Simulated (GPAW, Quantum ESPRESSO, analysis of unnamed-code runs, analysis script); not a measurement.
Computed results, one entry a study.

**GaN (F-43m):Sn_Ga, transition levels from a 54-atom cell (GPAW)**

The cell holds 54 atoms: 26 Ga, 27 N and 1 Sn. Its edges and angles: a = 9.536 Å, b = 9.536 Å, c = 9.536 Å, α = 60.0°, β = 60.0°, γ = 60.0°. It derives from GaN (space group F-43m). Nearest the centre at fractional (0.333, 0.667, 0.667): Sn35 at 0.01 Å, N30 at 2.02 Å, N34 at 2.02 Å, N18 at 2.03 Å, N36 at 2.03 Å, Ga47 at 3.21 Å, Ga51 at 3.21 Å, Ga25 at 3.21 Å.

| Property | Result |
| --- | --- |
| method | GPAW plane-wave PAW DFT, PBEsol; relaxation of all atoms of a defect supercell (and 4 further levels or steps) |
| program | GPAW 26.7.0 and analysis script |
| settings of one run | k points one point (1/4, 1/4, 1/4), mode pw, nbands 122, convergence density: 1e-05, forces: 0.001, cutoff 550 eV, ecut scale 550, cell from relaxed with Quantum ESPRESSO at this level in an earlier run |
| cost | 4 runs, 22 min in all on 4 MPI ranks of Intel Xeon 6975P-C (Granite Rapids), shared host (the runs of this entry) |
| notes | Of the steps between neighbouring charges, (+1/0) (2.81 eV) lies outside the gap. Where such a step puts a carrier into a host band, it costs more at these k-points than at the band edge (no band-filling term is applied), and its value means little; where the carrier stays bound, the too small gap or a large relaxation puts the step outside. What this leaves open: PBEsol makes the gap too small and tends to spread out bound carriers; spin–orbit coupling, which can matter with heavy atoms, is left out; force components of up to 0.22 eV/Å remain in a run at the final settings. |
| gap of the host | 1.77 eV |
| formation energy at charge plus 1, Fermi level at the valence top, the exchanged atoms from their elements | 0.34 eV |

With GPAW, Sn_Ga has no stable level inside the gap between charges 0 and +1 (the lowest state changes at (+1/0) 2.81 eV), in a gap of 1.77 eV. The largest correction, 0.337 eV at charge +1, is 0.232 eV from the point charge and 0.105 eV from the shift.

[Hosts, paths, dates, database ids (printed as entryN), source tags and the programs' standing remarks are cut or masked in the printed files.]

[This study's Quantum ESPRESSO runs used version 7.5.]
